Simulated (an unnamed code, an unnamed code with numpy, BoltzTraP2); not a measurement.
## BaO: electron mobility, acoustic against temperature, fitted and tested on a withheld row

System: BaO, 2 Ba and 2 O in the cell, space group P6_3/mmc. Cell as run: a = 4.448, b = 4.448, c = 5.460 Å, angles 90.0, 90.0, 120.0°, 4 atoms. From the study “What limits the mobility in BaO”.

Method: DFT LDA, scalar-relativistic, plane waves, PAW (unnamed code). Settings shared by all rows: cutoff 420 eV. The relaxation-time mobilities include in-scattering, computed again from the inputs after a first pass without it. The continuum model cannot tell whether a carrier traps itself on a few atoms, as holes do in many halides and oxides. Two models stand side by side: the polaron model dresses the carrier and counts polar modes alone, while the relaxation-time model keeps the bare mass and adds acoustic and impurity scattering, so their mobilities need not agree. Hellwarth's formula also reads low where kT is well under the phonon energy, by about 3kT/2ħω. These are closed-form models on parabolic, isotropic bands, good for trends.

Models at n = N_ionised = 1e16 cm^-3; no intervalley or optical deformation scattering.

Results; the value marked ? is withheld:

| temperature (K) | electron mobility, acoustic (cm²/Vs) |
| --- | --- |
| 100 | 272000 |
| 150 | 148000 |
| 200 | 96200 |
| 300 | 52400 |
| 400 | ? |
| 500 | 24400 |
| 700 | 14700 |

Q: Choose a law, fit it, and give the withheld electron mobility, acoustic (temperature = 400 K).

**Law.** Phonon-limited mobilities often follow a power of the temperature over a limited range, a straight line of ln μ against ln T. Only rows from 200 K up are used. In symbols, ln μ = c0 + c1 ln T, with electron mobility, acoustic in cm²/Vs.

**Fit.** Least squares on 4 rows: the means are 5.94195 for ln T and 10.5097 for ln μ; the sums about the means are Sxx = 0.916402 and Sxy = -1.37372. So c1 = Sxy/Sxx = -1.499 and c0 = 10.5097 − c1 × 5.94195 = 19.417.

| temperature (K) | ln T | ln μ | computed | fit | computed − fit |
| --- | --- | --- | --- | --- | --- |
| 200 | 5.2983 | 11.4742 | 96200 | 96263.9 | -63.9 |
| 300 | 5.7038 | 10.8667 | 52400 | 52417.9 | -17.9 |
| 500 | 6.2146 | 10.1023 | 24400 | 24375.0 | 25.0 |
| 700 | 6.5511 | 9.5956 | 14700 | 14719.1 | -19.1 |

The exponent is c1 = -1.5, so μ goes as T^-1.5 over this range. This recovers the T^(−3/2) law that the deformation-potential formula has built in.

**Prediction.** At temperature = 400 K, ln T = 5.9915, the fit gives ln μ = 10.4357, so the law predicts 34055.3 cm²/Vs. The computed value is 34000 cm²/Vs, 55.3 below the prediction (0.2 % of it). The row lies between fitted rows, so this is an interpolation.

Wall times in the study that this comes from, which may hold more runs than are used here (LDA, BaO, 4 atoms), all on 2 threads of Arm Neoverse V2, shared host:

| program | run | k-mesh | cutoff | dense mesh | runs | wall time |
| --- | --- | --- | --- | --- | --- | --- |
| unnamed code | SCF | 6×6×4 | 420 eV | – | 2 | 2.4 to 5.3 s each |
| unnamed code | cell relaxation | 9×9×4 | 420 eV | – | 1 | 56 s |
| unnamed code | SCF | 9×9×4 | 420 eV | – | 1 | 1.8 s |
| unnamed code | cell relaxation | 9×9×6 | 420 eV | – | 2 | 5.7 to 9.6 s each |
| unnamed code | SCF, dense-mesh levels and bands, from a saved state | 9×9×6 | 420 eV | 18×18×12 | 1 | 13 s |
| unnamed code | SCF and states at listed k-points, from a saved state | 9×9×6 | 420 eV | – | 1 | 10 s |
| BoltzTraP2 | BoltzTraP2 interpolation and integration | – | – | 18×18×12 | 1 | 4.4 s |
| unnamed code | SCF and states at listed k-points | 6×6×4 | 420 eV | – | 4 | 1.7 to 1.8 s each |
| unnamed code | relaxation of atoms and states at listed k-points | 6×6×4 | 420 eV | – | 2 | 9.7 to 10 s each |
| unnamed code | DFPT phonons | 9×9×6 | 420 eV | – | 1 | 2 min |

[Hosts, paths, dates, database ids (printed as entryN), source tags and the programs' standing remarks are cut or masked in the printed files.]
